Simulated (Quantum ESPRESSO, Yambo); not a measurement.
# PbSe (Clausthalite): G0W0 on several meshes in Yambo, part 2 of 2

Aim: the GW shift of PbSe (Clausthalite) against the k mesh.

Quantum ESPRESSO 7.5 and Yambo 5.3.0; PBE and many-body steps on it, plane waves. Known limits of the many-body steps: not at the basis limit; model gap, bands may invert with spin-orbit coupling; exchange with frozen shells missing; no spin-orbit coupling; coarse k mesh.

So far. Step 4 (4×4×4): The gap on the mesh goes from 0.30 eV to 0.73 eV, a correction of +0.43 eV. Step 5 (Empty states on the mesh, 2×2×2 mesh, 165 bands): On this mesh the gap is 0.297 eV.

## Step 7: 2×2×2

This step: G0W0 on PBE, plane waves, norm-conserving pseudopotentials.

File gw11.in:

```
HF_and_locXC
gw0
dyson
ppa
em1d
rim_cut
RandQpts= 1000000
RandGvec= 1 RL
EXXRLvcs= 78 Ry
VXCRLvcs= 312 Ry
Chimod= "HARTREE"
% BndsRnXp
 1 | 165 |
%
NGsBlkXp= 10.5 Ry
% LongDrXp
 1 | 1 | 1 |
%
% GbndRnge
 1 | 165 |
%
DysSolver= "n"
ExtendOut
PPAPntXp= 27.21138 eV
% QPkrange
 2 | 2 | 14 | 17 |
 1 | 1 | 14 | 17 |
%
```

Run with:

```sh
$ OMP_NUM_THREADS=1 mpirun -n 4 yambo -F gw11.in -J gw11 -C gw11 > gw11.log
```

Output:

```text
 Yambo, version 5.3.0

 [02] CORE Variables Setup
 =========================

  [... cell, symmetries and grids as in the set-up ...]

  [02.05] Energies & Occupations
  ==============================

  [X] === General ===
  [X] Electronic Temperature                        :  0.000000  0.000000 [eV K]
  [X] Bosonic    Temperature                        :  0.000000  0.000000 [eV K]
  [X] Finite Temperature mode                       : no
  [X] El. density                                   :  0.52318E+24 [cm-3]
  [X] Fermi Level                                   :  9.490181 [eV]

  [X] === Gaps and Widths ===
  [X] Conduction Band Min                           :  0.297358 [eV]
  [X] Valence Band Max                              :  0.000000 [eV]
  [X] Filled Bands                                  :  15
  [X] Empty Bands                                   :   16  165
  [X] Direct Gap                                    :  0.297358 [eV]
  [X] Direct Gap localized at k                     :  2
  [X] Indirect Gap                                  :  0.297358 [eV]
  [X] Indirect Gap between kpts                     :  2  2
  [X] Last valence band width                       :  3.228433 [eV]
  [X] 1st conduction band width                     :  4.417936 [eV]

 [03] Transferred momenta grid and indexing
 ==========================================

 IBZ Q-points                                      :  3
 BZ  Q-points                                      :   8

 K/Q-points units:
 rlu = crystal or reduced units; cc = cartesian coordinates; iku = interal k-units

 Q [1]          [rlu]:  0.000000  0.000000  0.000000
 Q [2]          [rlu]:  0.10316E-16  0.10316E-16 -0.50000
 Q [3]          [rlu]: -0.18607E-16 -0.50000     -0.50000

 [04] Coloumb potential Random Integration (RIM)
[...]
QP @ state[ 1 ] b range:  14  17

 [xc] Functional : Perdew, Burke & Ernzerhof(X)+Perdew, Burke & Ernzerhof(C)
 [xc] LIBXC used to calculate xc functional
  PP Number of Atomic Species                      :  2
  NLCC RL compoments                               :   35845
  PP Number of Atomic Species                      :  2
  NLCC RL compoments                               :   35845

 [xc] E_xc :  -19.17704 [Ha]
      E_xc :  -38.35408 [Ry]

  Local XC kind (lXC) : Perdew, Burke & Ernzerhof(X)+Perdew, Burke & Ernzerhof(C)
  Non-Local XC kind (nlXC) : Hartree-Fock

  Corrections @ K [1] :  [eV]
 <14|nlXC|14> = -16.82714  0.24231E-16 <14|lXC|14> = -12.98134  0.000000
 <15|nlXC|15> = -16.82714 -0.15346E-16 <15|lXC|15> = -12.98134 -0.18882E-15
 <16|nlXC|16> = -7.313235 -0.12349E-17 <16|lXC|16> = -11.12175  0.14161E-15
[...]
Corrections @ K [2] :  [eV]
[...]
<16|nlXC|16> = -6.416455 -0.47943E-17 <16|lXC|16> = -9.768103 -0.23602E-15
 <17|nlXC|17> = -6.604914  0.10239E-16 <17|lXC|17> = -10.05637  0.000000

 [08] Dyson equation: Newton solver
 ==================================

  [08.01] G0W0 (W PPA)
  ====================

  [  GW  ] Bands range     :    1  165
  [GW/PPA] G damping       :  0.100000 [eV]

  QP @ state[ 1 ] K range:  1  2
  QP @ state[ 1 ] b range:  14  17

   Sc/G bands                                       :    1  165
   Sc/G damping                                     :  0.100000 ev
   Sc bands terminator                              : no
   Sx RL components                                 :   4621

   QP @ state[ 1 ] K range                          :  1  2
   QP @ state[ 1 ] b range                          :  14  17
   GF energies kind                                 : Perdew, Burke & Ernzerhof(X)+Perdew, Burke & Ernzerhof(C)
   GF WF`s kind                                     : Perdew, Burke & Ernzerhof(X)+Perdew, Burke & Ernzerhof(C)
   Xs energies kind                                 : Perdew, Burke & Ernzerhof(X)+Perdew, Burke & Ernzerhof(C)
   Xs WF`s kind                                     : Perdew, Burke & Ernzerhof(X)+Perdew, Burke & Ernzerhof(C)

 [11] Game Over & Game summary
```

This step gave:

- G0W0 gap on the points computed: 0.9440 eV
- starting gap on the mesh: 0.2974 eV
- k of the valence top: 0, 0, -0.5
- k of the conduction bottom: 0, 0, -0.5
- least direct G0W0 gap on the computed points: 0.9440 eV
- Z at the valence top: 0.8142
- Z at the conduction bottom: 0.8279

Against G0W0 in Yambo (4×4×4 mesh, 165 bands, screening to 142.9 eV, Godby-Needs plasmon pole), the gap moves by +0.214 eV.

## Step 8: Side by side

| run | mesh | bands | screening cutoff (eV) | DFT gap (eV) | gap on the mesh (eV) | direct (eV) |
| --- | --- | --- | --- | --- | --- | --- |
| 4×4×4 | 4×4×4 | 165 | 142.9 | 0.297 | 0.730 | 0.730 |
| 2×2×2 | 2×2×2 | 165 | 142.9 | 0.297 | 0.944 | 0.944 |

## Step 9: Outcome

```yaml
4x4x4: 0.730 eV
2x2x2: 0.944 eV
known_limits: not at the basis limit; model gap, bands may invert with spin-orbit coupling; exchange with frozen shells missing; no spin-orbit coupling; coarse k mesh
```

What this shows: 2×2×2: +0.214 eV against 4×4×4. Bands and cutoff are finite, so the gap is not at the basis limit. The miss can reach some tenths of an eV and take either sign; the mesh is an error of its own. In the G0W0 runs levels were corrected at 2 k points alone, so a gap called «on the mesh» is the least over those, and an edge elsewhere would be missed. The 4×4×4 mesh is coarse for this cell, which bears on the long-range parts of exchange and screening. Mesh or cutoff lie under what a gap needs, so these runs test behaviour and cost; their gaps are not to be quoted. Where an edge is built on 6p states of lead, bismuth or thallium, scalar-relativistic gaps usually stand too wide, by a few tenths to over one eV. With atoms this heavy and so narrow a gap, spin-orbit coupling can invert the bands. These scalar-relativistic gaps are then model values, not to be set against experiment, and a spin-orbit change taken from DFT can't simply be added. The norm-conserving file of at least one element keeps a d shell over frozen s and p shells of the same row. Exchange with those shells is missing from the self-energy, an error of 0.3 to 0.9 eV in cases checked, whose sign depends on which edge lies on those atoms.

[Paths, hosts, dates, memory and timing lines, banners, echoed tables and standing remarks are left out of the program output.]

[Logs are printed without paths, hosts, clocks, repeated set-up lines and the standing remarks that a program may print on its own settings, such as how far it seeks lower states.]

[Runs of the session that timed out or met a known fault of the program may be left out.]

[Hosts, paths, dates, database ids (printed as entryN), source tags and the programs' standing remarks are cut or masked in the printed files.]
